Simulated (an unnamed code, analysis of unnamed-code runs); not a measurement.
Entries from a set of simulations; values are calculated unless marked as measured.

Optical cycle of NV in C (Fd-3m), charge −1. The cell holds 53 atoms: 52 C and 1 N. Its edges and angles: a = 7.576 Å, b = 7.576 Å, c = 7.576 Å, α = 60.0°, β = 60.0°, γ = 60.0°. It derives from C (space group Fd-3m). Nearest the centre at fractional (0.417, 0.417, 0.417): N27 at 1.69 Å, C44 at 1.72 Å, C28 at 1.73 Å, C32 at 1.73 Å, C39 at 2.51 Å, C22 at 2.51 Å, C43 at 2.51 Å, C26 at 2.51 Å. The cell carries charge −1. The calculation used plane-wave PAW DFT, PBE; Delta-SCF with one electron moved between two levels, relaxation of all atoms (and 4 further levels or steps) in the unnamed code and analysis of the unnamed code runs 0.2.0, with cutoff 420 eV, 1×1×1 k-mesh, smearing width 0.01 eV, transition between two localised levels, KS gap 1.8638 eV, participation (9.087, 6.63254), cell from the host's, relaxed in a run of its own in one of its runs. The zero-phonon energy (PBE) is 1.84 eV and the vertical absorption is 1.97 eV. The vertical emission is 1.70 eV. The Stokes shift is 0.27 eV, the ΔQ is 0.34 amu½ Å and the Huang–Rhys factor on the line (ground state) is 1.3. The phonon energy of the effective mode is 99 meV and the radiative lifetime is 134 ns. The zero-phonon line (PBE), computed and measured is 1.837 and 1.945 eV. It took 21 runs, 68 s in all on 4 threads of Intel Xeon Platinum 8375C at 2.90GHz (Ice Lake), shared host (the runs of this entry). NV at charge −1 has its zero-phonon energy at 1.84 eV under PBE, absorbs at 1.97 eV and emits at 1.70 eV. From the lower to the upper state's minimum the largest moves are 0.03 to 0.04 Å, by 3 C and 1 N atoms, 1.7 Å from the defect's centre. The cell carries charge −1 in a uniform background. The run is spin-polarised, with a total moment of 2.00 μB a cell (absolute 2.20). One k-point samples the zone, so gaps and level spacings can miss the band edges. The program's warnings: band table not solved further and moment headroom below auto. The transition's oscillator strength, for one electron and summed over the 2 partners of the upper level, is 0.04. Dipoles at one k-point of a small cell are rough, and the lifetime can be off by several times. Against the measured 1.945 eV (arxiv:1807.08889), the computed zero-phonon line (PBE) is 1.837 eV: 0.108 eV too low (6 %). What this leaves open: sampling at the zone centre alone can move energies of charged and open-shell states by tenths of an eV or more in cells of this size; the images are only 7.6 Å apart; PBE makes the gap too small and tends to spread out bound carriers.

[Hosts, paths, dates, database ids (printed as entryN), source tags and the programs' standing remarks are cut or masked in the printed files.]
